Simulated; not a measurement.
# YbAl3 (Pm-3m): electron–phonon coupling and resistivity

How good a conductor is YbAl3 (Pm-3m) when only phonons scatter, and how much computing does the answer need?

Program: an electronic-structure code. Level of theory: DFT PBEsol, scalar-relativistic, plane waves, PAW. Results are calculated unless marked as measured.

**What experiment says.**

For YbAl3 (quoted from earlier work), “Phonons, Q-dependent Kondo spin fluctuations, and 4itf/phonon resonance in YbAl3” (2020, arxiv:2007.01373) quotes earlier work: Sommerfeld coefficient γ (electronic specific heat coefficient, order of magnitude) 40 mJ/(mol K²).

Most raw output is cut from this account.

## (1) The structure

It takes space group Pm-3m (No. 221, cubic). The conventional cell has a = 4.292 Å, b = 4.292 Å, c = 4.292 Å, α = 90.00°, β = 90.00°, γ = 90.00°. Yb has 12 Al at 3.03 Å nearest. Al has 4 Yb at 3.03 Å and 8 Al at 3.03 Å nearest. Farther neighbours are not listed.

## (2) Relaxation

The structure is brought to rest under this functional.

input.yaml reads:

```yaml
crystal:
  lattice:
    - [4.2921, 0.0, 0.0]
    - [0.0, 4.2921, 0.0]
    - [0.0, 0.0, 4.2921]
  atoms:
    - { symbol: Yb, position: [0.0, 0.0, 0.0] }
    - { symbol: Al, position: [0.0, 0.5, 0.5] }
    - { symbol: Al, position: [0.5, 0.5, 0.0] }
    - { symbol: Al, position: [0.5, 0.0, 0.5] }
kpoints:
  mp_grid: { grid: [8, 8, 8] }
hamiltonian:
  xc: pbesol
scf:
  occupations: { method: gaussian, width: 0.1 }
output:
  forces: true
  stress: true
  eigenvalues: true
  write_density: true
  write_potential: true
  elf: true
  volumetric_format: npy
relax:
  adjacent_minimum: "off"
  f_tol: 0.005
  max_steps: 80
  cell: { stress_tol: 0.05 }
```

Command:

```bash
dft run input.yaml --threads 4 --pin off --max-ram 10240MiB --backend cpu --events-out ev --progress --plain --runs-dir out
```

Wall time 5.2 s (4 threads of Arm Neoverse V2, shared host); peak memory 0.41 GiB; 19 s of CPU time.

The steps of the relaxation:

```
step  energy less that of the first step (eV)  largest force component (eV/Å)  pressure (GPa)  volume (Å³)
   1                                   0.0000                          0.0000           -5.13        79.07
   2                                  -0.0768                          0.0000            3.40        70.07
   3                                  -0.1053                          0.0000           -0.42        73.40
   4                                  -0.1060                          0.0000           -0.01        73.01
  5*                                  -0.1049                          0.0000           -0.04        73.01
```

Relaxation steps marked * repeat the geometry before them on a plane-wave basis chosen anew for their cell, so energy and pressure can jump there.

Forces are held to the 48 operations that the run works with; a distortion that breaks them can't arise in this run.

| conventional cell, symmetrised | before | after | change |
| --- | --- | --- | --- |
| a (Å) | 4.292 | 4.179 | -2.6 % |
| b (Å) | 4.292 | 4.179 | -2.6 % |
| c (Å) | 4.292 | 4.179 | -2.6 % |
| volume (Å³/atom) | 19.77 | 18.25 | -7.7 % |

Numbers from this step:

```yaml
pressure: -0.03743 GPa
volume_per_atom: 18.25 Å³
metallic_on_mesh: yes
gap_on_the_k_mesh: 0 eV
```

Electrostatic potential energy in the ac plane at fractional y = 0.000, with atoms of Yb and Al within 0.2 Å of it. With pseudopotentials it is smooth inside the atoms' cores, unlike the true potential.

Values in eV, 14 rows by 14 columns, each cell a mean:
```
-47 -45 -26  -8   7  11  13  13  12  10   3 -12 -35 -46
-39 -33 -16  -1   8  11  12  12  12  10   6  -5 -23 -35
-15 -11  -1   6   9   9   9   9   9   9   8   5  -5 -12
  2   4   7   8   8   6   2   1   3   6   8   8   6   3
 10  10  10   9   4  -4  -7  -7  -7  -2   6   9  10  10
 12  12  11   8  -1  -7  -2   0  -5  -7   3   9  12  12
 13  13  11   8  -4  -6   4   6   0  -7   1   9  12  13
 13  13  11   8  -3  -7   1   4  -2  -7   2   9  12  13
 11  11  11   9   2  -5  -7  -6  -7  -4   6   9  11  11
  7   8   9   9   7   2  -3  -4  -1   4   8   9   8   7
-10  -6   2   7   9   9   8   8   8   9   8   6  -1  -8
-29 -24 -10   2   9  11  11  11  11  10   7  -1 -16 -26
-47 -43 -24  -6   8  11  13  13  12  10   4 -11 -33 -45
-47 -47 -29 -10   7  11  13  13  12  10   2 -15 -39 -47
```
Columns run along a (4.2 Å; values clipped at the 3rd and 97th percentile), rows up along c (4.2 Å). Atoms in or near the plane, at fractional coordinates: Yb at (0.00, 0.00), Al at (0.50, 0.50).

ELF in the ac plane at fractional y = 0.000, with atoms of Yb and Al within 0.2 Å of it. It is the smooth field of the valence electrons, not physical close to the nuclei.

Ten even steps from '_' (0.06) to '@' (0.79), each cell a mean:
```
@@@@%%==__..==++--....++@@@@
@@@@**::__::++**==::__--%%@@
**++::..::++##%%##==....--++
....__..==##%%%%##**--..__..
__..::++**++--::--****==::..
::--++##**::______--####==--
==++##%%**....--__::%%%%**++
--==**%%**..__..__--%%##++==
....--++##==....::++##++::..
____..--**##********==::____
==--....--++%%%%##++....::==
@@%%++....--**##++::__::**%%
@@@@%%--__..==++--....++@@@@
%%@@@@==__..--==::__..**@@@@
```
Columns run along a (4.2 Å), rows up along c (4.2 Å). Atoms in or near the plane, at fractional coordinates: Yb at (0.00, 0.00), Al at (0.50, 0.50).

Valence density in the ac plane at fractional y = 0.000, with atoms of Yb and Al within 0.2 Å of it. It is the smooth field of the valence electrons, not physical close to the nuclei.

Values in e/Å³, 14 rows by 14 columns, each cell a mean:
```
26 16  4  1  0  0  0  0  0  0  0  1  7 19
10  6  2  0  0  0  0  0  0  0  0  1  3  7
 1  1  0  0  0  0  0  0  0  0  0  0  1  1
 0  0  0  0  0  0  0  0  0  0  0  0  0  0
 0  0  0  0  0  0  0  0  0  0  0  0  0  0
 0  0  0  0  0  0  0  0  0  0  0  0  0  0
 0  0  0  0  0  0  0  0  0  0  0  0  0  0
 0  0  0  0  0  0  0  0  0  0  0  0  0  0
 0  0  0  0  0  0  0  0  0  0  0  0  0  0
 0  0  0  0  0  0  0  0  0  0  0  0  0  0
 1  1  0  0  0  0  0  0  0  0  0  0  0  1
 5  3  1  0  0  0  0  0  0  0  0  0  2  4
21 13  3  1  0  0  0  0  0  0  0  1  6 16
36 21  5  1  0  0  0  0  0  0  0  1 10 26
```
Columns run along a (4.2 Å), rows up along c (4.2 Å). Atoms in or near the plane, at fractional coordinates: Yb at (0.00, 0.00), Al at (0.50, 0.50).

The largest force is now zero by symmetry and the largest stress component 0.037 GPa, small enough for phonons.

## (3) Phonons: q 2×2×2, k 4×4×4

Before any scattering is computed, the phonons show whether the structure is a minimum.

input.yaml reads:

```yaml
crystal:
  lattice:
    - [4.1794522304, 0.0, 0.0]
    - [0.0, 4.1794522304, 0.0]
    - [0.0, 0.0, 4.1794522304]
  atoms:
    - { symbol: Yb, position: [0.0, 0.0, 0.0] }
    - { symbol: Al, position: [0.0, 0.5, 0.5] }
    - { symbol: Al, position: [0.5, 0.5, 0.0] }
    - { symbol: Al, position: [0.5, 0.0, 0.5] }
kpoints:
  mp_grid: { grid: [4, 4, 4] }
hamiltonian:
  xc: pbesol
scf:
  occupations: { method: methfessel_paxton, width: 0.2 }
output:
  eigenvalues: true
phonons:
  method: dfpt
  qmesh: [2, 2, 2]
  temperatures: { t_max: 1000, t_step: 50 }
  qpath:
    path:
      - [[0.0, 0.0, 0.0], [0.0, 0.5, 0.0], [0.5, 0.5, 0.0], [0.0, 0.0, 0.0], [0.5, 0.5, 0.5], [0.0, 0.5, 0.0]]
      - [[0.5, 0.5, 0.5], [0.5, 0.5, 0.0]]
    npoints: 10
```

Elapsed: 21 s, on 4 threads; peak memory 0.51 GiB.

Numbers from this step:

| Item | Value |
| --- | --- |
| zero point energy | 0.1491 eV/cell |
| share of imaginary modes in the plain interpolation between solved wavevectors | 0 |
| highest frequency, solved or plainly interpolated | 291.3 cm⁻¹ |
| Debye temperature (second moment) | 393 K |

Solved on the 2×2×2 mesh alone; all other wavevectors are interpolated. Phonon branches along the path, in cm⁻¹:

| point | branch 1 | branch 2 | branch 3 | branch 4 | branch 9 | branch 10 | branch 11 | branch 12 |
| --- | --- | --- | --- | --- | --- | --- | --- | --- |
| Γ | 0 | 0 | 0 | 183 | 240 | 270 | 270 | 270 |
| halfway | 70 | 70 | 91 | 180 | 253 | 259 | 267 | 267 |
| X | 106 | 106 | 127 | 171 | 253 | 260 | 260 | 265 |
| halfway | 108 | 116 | 118 | 159 | 255 | 257 | 260 | 283 |
| M | 109 | 109 | 131 | 147 | 248 | 266 | 266 | 291 |
| halfway | 80 | 94 | 115 | 168 | 256 | 262 | 263 | 273 |
| Γ | 0 | 0 | 0 | 183 | 240 | 270 | 270 | 270 |
| halfway | 90 | 90 | 127 | 163 | 243 | 270 | 275 | 275 |
| R | 88 | 88 | 88 | 129 | 278 | 288 | 288 | 288 |
| halfway | 101 | 107 | 117 | 153 | 244 | 272 | 273 | 286 |
| X | 106 | 106 | 127 | 171 | 253 | 260 | 260 | 265 |
| jump to R | 88 | 88 | 88 | 129 | 278 | 288 | 288 | 288 |
| halfway | 99 | 99 | 111 | 139 | 262 | 279 | 279 | 290 |
| M | 109 | 109 | 131 | 147 | 248 | 266 | 266 | 291 |

Lowest modes at the softest wavevector of the mesh. The modes at q = (0.500, 0.500, 0.500) (shares of kinetic energy by element, %):

| mode | frequency (cm⁻¹) | Yb % | Al % |
| --- | --- | --- | --- |
| 1 | 88.0 | 91 | 9 |
| 2 | 88.0 | 91 | 9 |
| 3 | 88.0 | 91 | 9 |
| 4 | 129.2 | 0 | 100 |
| 5 | 129.2 | 0 | 100 |
| 6 | 234.6 | 0 | 100 |

Displacements in mode 2 (88.0 cm⁻¹), the largest set to 1, in the home cell:
```
Yb1 0.00 0.19 1.00
Al2 0.00 0.58 0.11
Al3 0.11 0.00 0.00
Al4 0.58 0.00 0.00
```

Displacements in mode 6 (234.6 cm⁻¹), the largest set to 1, in the home cell:
```
Yb1  0.00  0.00  0.00
Al2  0.00  0.59 -0.37
Al3  0.37 -1.00  0.00
Al4 -0.59  0.00  1.00
```

Among the solved wavevectors the lowest mode, translations apart, is 88 cm⁻¹, so these are real on this k mesh.

## (4) Resistivity: q 2×2×2, k 4×4×4, scattering 8×8×8

The cheapest meshes give a first estimate and the cost of a run.

input.yaml: that of step 3 with these lines changed.

```diff
@@ -27 +27,6 @@
     npoints: 10
+  electrical_resistivity:
+    mesh: [8, 8, 8]
+    temperatures: [20.0, 50.0, 77.0, 100.0, 150.0, 200.0, 300.0, 400.0, 600.0, 800.0]
+  superconductivity: { mesh: [8, 8, 8], eliashberg_equations: false }
+  electron_occupations: "off"
```

Elapsed: 66 s, on 4 threads; peak memory 1.2 GiB.

Numbers from this step:

```yaml
resistivity_at_300_k: 9.382 μΩ cm
coupling_constant_lambda: 0.8947
density_of_states_at_the_fermi_level: 4.41 states/eV a spin and cell
log_mean_phonon_energy_omega_log: 24.88 meV
transport_coupling_constant_lambda_tr: 1.054, 1.054, 1.054 (xx, yy, zz)
drude_plasma_energy: 4.386, 4.386, 4.386 eV (xx, yy, zz)
resistivity_times_mean_free_path: 15.1, 15.1, 15.1 × 10⁻¹⁶ Ω m² (xx, yy, zz)
second_moment_phonon_energy_omega: 27.65 meV
```

Phonon-limited, linearised Boltzmann equation on a 8x8x8 mesh. Resistivity, along x against temperature:

```csv
temperature (K),"resistivity, along x (μΩ cm)"
20,0.00549
50,0.288
77,1.02
100,1.87
150,3.88
200,5.80
300,9.38
400,12.8
600,19.5
800,26.0
```

Some states were left unconverged by the eigensolver. By its own test the run is not converged in the mesh. λ = 0.895 and 9.38 μΩ cm at 300 K. The run's own test puts 53 % between its two finest meshes on the component of the resistivity at 300 K that moves most, so it is not converged. By the run's own test λ moves by 522 % between its two finest scattering meshes.

## (5) Electron–phonon run: q 2×2×2, k 6×6×6, scattering 8×8×8

The next rung changes the k mesh of the density and its response; the phonon self-energy between the q points, now taken in.

input.yaml: that of step 4 with these lines changed.

```diff
@@ -11,3 +11,3 @@
 kpoints:
-  mp_grid: { grid: [4, 4, 4] }
+  mp_grid: { grid: [6, 6, 6] }
 hamiltonian:
@@ -30,3 +30,2 @@
     temperatures: [20.0, 50.0, 77.0, 100.0, 150.0, 200.0, 300.0, 400.0, 600.0, 800.0]
-  superconductivity: { mesh: [8, 8, 8], eliashberg_equations: false }
-  electron_occupations: "off"
+  superconductivity: { mesh: [8, 8, 8] }
```

Elapsed: 2.5 min, on 4 threads; peak memory 3 GiB.

This step gave:

```
zero point energy                                 : 0.1481 eV/cell
highest frequency, solved or plainly interpolated : 288.4 cm⁻¹
Debye temperature (second moment)                 : 390 K
resistivity at 300 K                              : 9.879 μΩ cm
coupling constant λ                               : 0.1292
density of states at the Fermi level              : 0.9243 states/eV a spin and cell
log mean phonon energy ħω_log                     : 20.36 meV
transport coupling constant λ_tr                  : 0.1636, 0.1636, 0.1636 (xx, yy, zz)
Drude plasma energy                               : 4.43, 4.43, 4.43 eV (xx, yy, zz)
second-moment phonon energy ħω₂                   : 24.16 meV
```

Some states were left unconverged by the eigensolver. By its own test the run is not converged in the mesh. λ = 0.129 and 9.88 μΩ cm at 300 K, against 0.895 and 9.38 in the run with q 2×2×2, k 4×4×4, scattering 8×8×8 (-85.6 % and +5.3 %). The run's own test puts 55 % between its two finest meshes on the component of the resistivity at 300 K that moves most, more than that change; on the next coarser mesh the mean ρ changes by +6.5 % between the two runs, against +5.3 % on the finest. By the run's own test λ moves by 4500 % between its two finest scattering meshes.

## (6) Resistivity: cutoff 700 eV

input.yaml: that of step 5 with these lines changed.

```diff
@@ -11,3 +11,3 @@
 kpoints:
-  mp_grid: { grid: [6, 6, 6] }
+  mp_grid: { grid: [4, 4, 4] }
 hamiltonian:
@@ -18,2 +18,4 @@
   eigenvalues: true
+basis:
+  ecutwfc: 700.0
 phonons:
@@ -30,2 +32,2 @@
     temperatures: [20.0, 50.0, 77.0, 100.0, 150.0, 200.0, 300.0, 400.0, 600.0, 800.0]
-  superconductivity: { mesh: [8, 8, 8] }
+  electron_occupations: "off"
```

The job ended after 94 s (4 threads; peak memory 1.9 GiB; 5.7 min of CPU time).

This step gave:

```yaml
zero_point_energy: 0.1490 eV/cell
highest_frequency_solved_or_plainly_interpolated: 291.2 cm⁻¹
debye_temperature_second_moment: 393 K
resistivity_at_300_k: 9.384 μΩ cm
coupling_constant_lambda: 0.1196
density_of_states_at_the_fermi_level: 0.948 states/eV a spin and cell
log_mean_phonon_energy_omega_log: 20.9 meV
transport_coupling_constant_lambda_tr: 0.1536, 0.1536, 0.1536 (xx, yy, zz)
drude_plasma_energy: 4.387, 4.387, 4.387 eV (xx, yy, zz)
resistivity_times_mean_free_path: 15.09, 15.09, 15.09 × 10⁻¹⁶ Ω m² (xx, yy, zz)
second_moment_phonon_energy_omega: 24.75 meV, from the broadened α²F curve
```

The Eliashberg function α²F by phonon energy; read off at these points:

```csv
phonon energy (meV),α²F,α²F tr
0.1,0,0
1.0,0,0
2.1,0,0
3.0,1.0e-4,0
4.1,3.0e-4,1.0e-4
4.9,0.0011,6.0e-4
6.1,0.002,0.0012
6.9,0.0028,0.0018
7.8,0.004,0.0029
8.9,0.0062,0.0056
9.7,0.009,0.0093
10.9,0.0144,0.0176
11.7,0.0431,0.063
12.3,0.0897,0.144
12.8,0.0682,0.113
13.7,0.0445,0.0747
14.5,0.0233,0.039
15.1,0.0742,0.110
15.7,0.0095,0.0139
16.5,0.0032,0.0058
17.6,0.0101,0.0141
18.5,0.0145,0.0196
19.6,0.0206,0.0274
20.4,0.0232,0.0293
21.6,0.0495,0.0615
22.4,0.0243,0.0259
23.3,0.0098,0.0072
24.4,0.0218,0.0209
25.2,0.0286,0.0298
26.4,0.035,0.0396
27.2,0.0411,0.0488
28.3,0.0555,0.0719
29.2,0.0597,0.0805
29.8,0.156,0.206
30.0,0.0946,0.107
30.6,0.153,0.192
31.2,0.116,0.141
32.0,0.0652,0.083
32.9,0.229,0.253
33.1,0.217,0.220
34.0,0.113,0.122
35.1,0.0601,0.0724
36.0,0.0314,0.0397
```

Resistivity, by row:

| T (K) | ρ_xx (μΩ cm) | ρ_yy | ρ_zz | ρ by Ziman's lowest order, mean | ρ by relaxation times, mean | within 2 % of the coarser mesh |
| --- | --- | --- | --- | --- | --- | --- |
| 20 | 0.005755 | 0.005755 | 0.005755 | 0.03478 | 0.007404 | no |
| 50 | 0.2981 | 0.2981 | 0.2981 | 0.606 | 0.2933 | no |
| 77 | 1.035 | 1.035 | 1.035 | 1.535 | 0.972 | no |
| 100 | 1.873 | 1.873 | 1.873 | 2.473 | 1.759 | no |
| 150 | 3.88 | 3.88 | 3.88 | 4.584 | 3.689 | no |
| 200 | 5.798 | 5.798 | 5.798 | 6.607 | 5.55 | no |
| 300 | 9.384 | 9.384 | 9.384 | 10.42 | 9.029 | no |
| 400 | 12.79 | 12.79 | 12.79 | 14.12 | 12.33 | no |
| 600 | 19.48 | 19.48 | 19.48 | 21.45 | 18.83 | no |
| 800 | 25.98 | 25.98 | 25.98 | 28.56 | 25.21 | no |

Some states were left unconverged by the eigensolver. By its own test the run is not converged in the mesh. λ = 0.120 and 9.38 μΩ cm at 300 K, against 0.895 and 9.38 in the run with q 2×2×2, k 4×4×4, scattering 8×8×8 (-86.6 % and +0.0 %). By the run's own test λ moves by 4554 % between its two finest scattering meshes.

## (7) Electron–phonon run: q 2×2×2, k 6×6×6, scattering 12×12×12

The next rung changes the scattering mesh, which samples the Fermi surface.

input.yaml: that of step 6 with these lines changed.

```diff
@@ -11,3 +11,3 @@
 kpoints:
-  mp_grid: { grid: [4, 4, 4] }
+  mp_grid: { grid: [6, 6, 6] }
 hamiltonian:
@@ -18,4 +18,2 @@
   eigenvalues: true
-basis:
-  ecutwfc: 700.0
 phonons:
@@ -30,4 +28,4 @@
   electrical_resistivity:
-    mesh: [8, 8, 8]
+    mesh: [12, 12, 12]
     temperatures: [20.0, 50.0, 77.0, 100.0, 150.0, 200.0, 300.0, 400.0, 600.0, 800.0]
-  electron_occupations: "off"
+  superconductivity: { mesh: [12, 12, 12] }
```

The job ended after 3.2 min (4 threads; peak memory 3.3 GiB; 12 min of CPU time).

This step gave:

```yaml
zero_point_energy: 0.1481 eV/cell
highest_frequency_solved_or_plainly_interpolated: 288.4 cm⁻¹
debye_temperature_second_moment: 390 K
resistivity_at_300_k: 10.13 μΩ cm
coupling_constant_lambda: 0.1381
density_of_states_at_the_fermi_level: 0.93 states/eV a spin and cell
log_mean_phonon_energy_omega_log: 20.23 meV
transport_coupling_constant_lambda_tr: 0.1633, 0.1633, 0.1633 (xx, yy, zz)
drude_plasma_energy: 4.245, 4.245, 4.245 eV (xx, yy, zz)
resistivity_times_mean_free_path: 15.34, 15.34, 15.34 × 10⁻¹⁶ Ω m² (xx, yy, zz)
second_moment_phonon_energy_omega: 24.16 meV
```

Some states were left unconverged by the eigensolver. By its own test the run is not converged in the mesh. λ = 0.138 and 10.1 μΩ cm at 300 K, against 0.129 and 9.88 in the run with q 2×2×2, k 6×6×6, scattering 8×8×8 (+6.9 % and +2.5 %). The run's own test puts 9 % between its two finest meshes on the component of the resistivity at 300 K that moves most, more than that change. By the run's own test λ moves by 1308 % between its two finest scattering meshes.

(Continued in part 2 of 2.)

[Logs are printed without paths, hosts, clocks, repeated set-up lines and the standing remarks that a program may print on its own settings, such as how far it seeks lower states.]

[Hosts, paths, dates, database ids (printed as entryN), source tags and the programs' standing remarks are cut or masked in the printed files.]
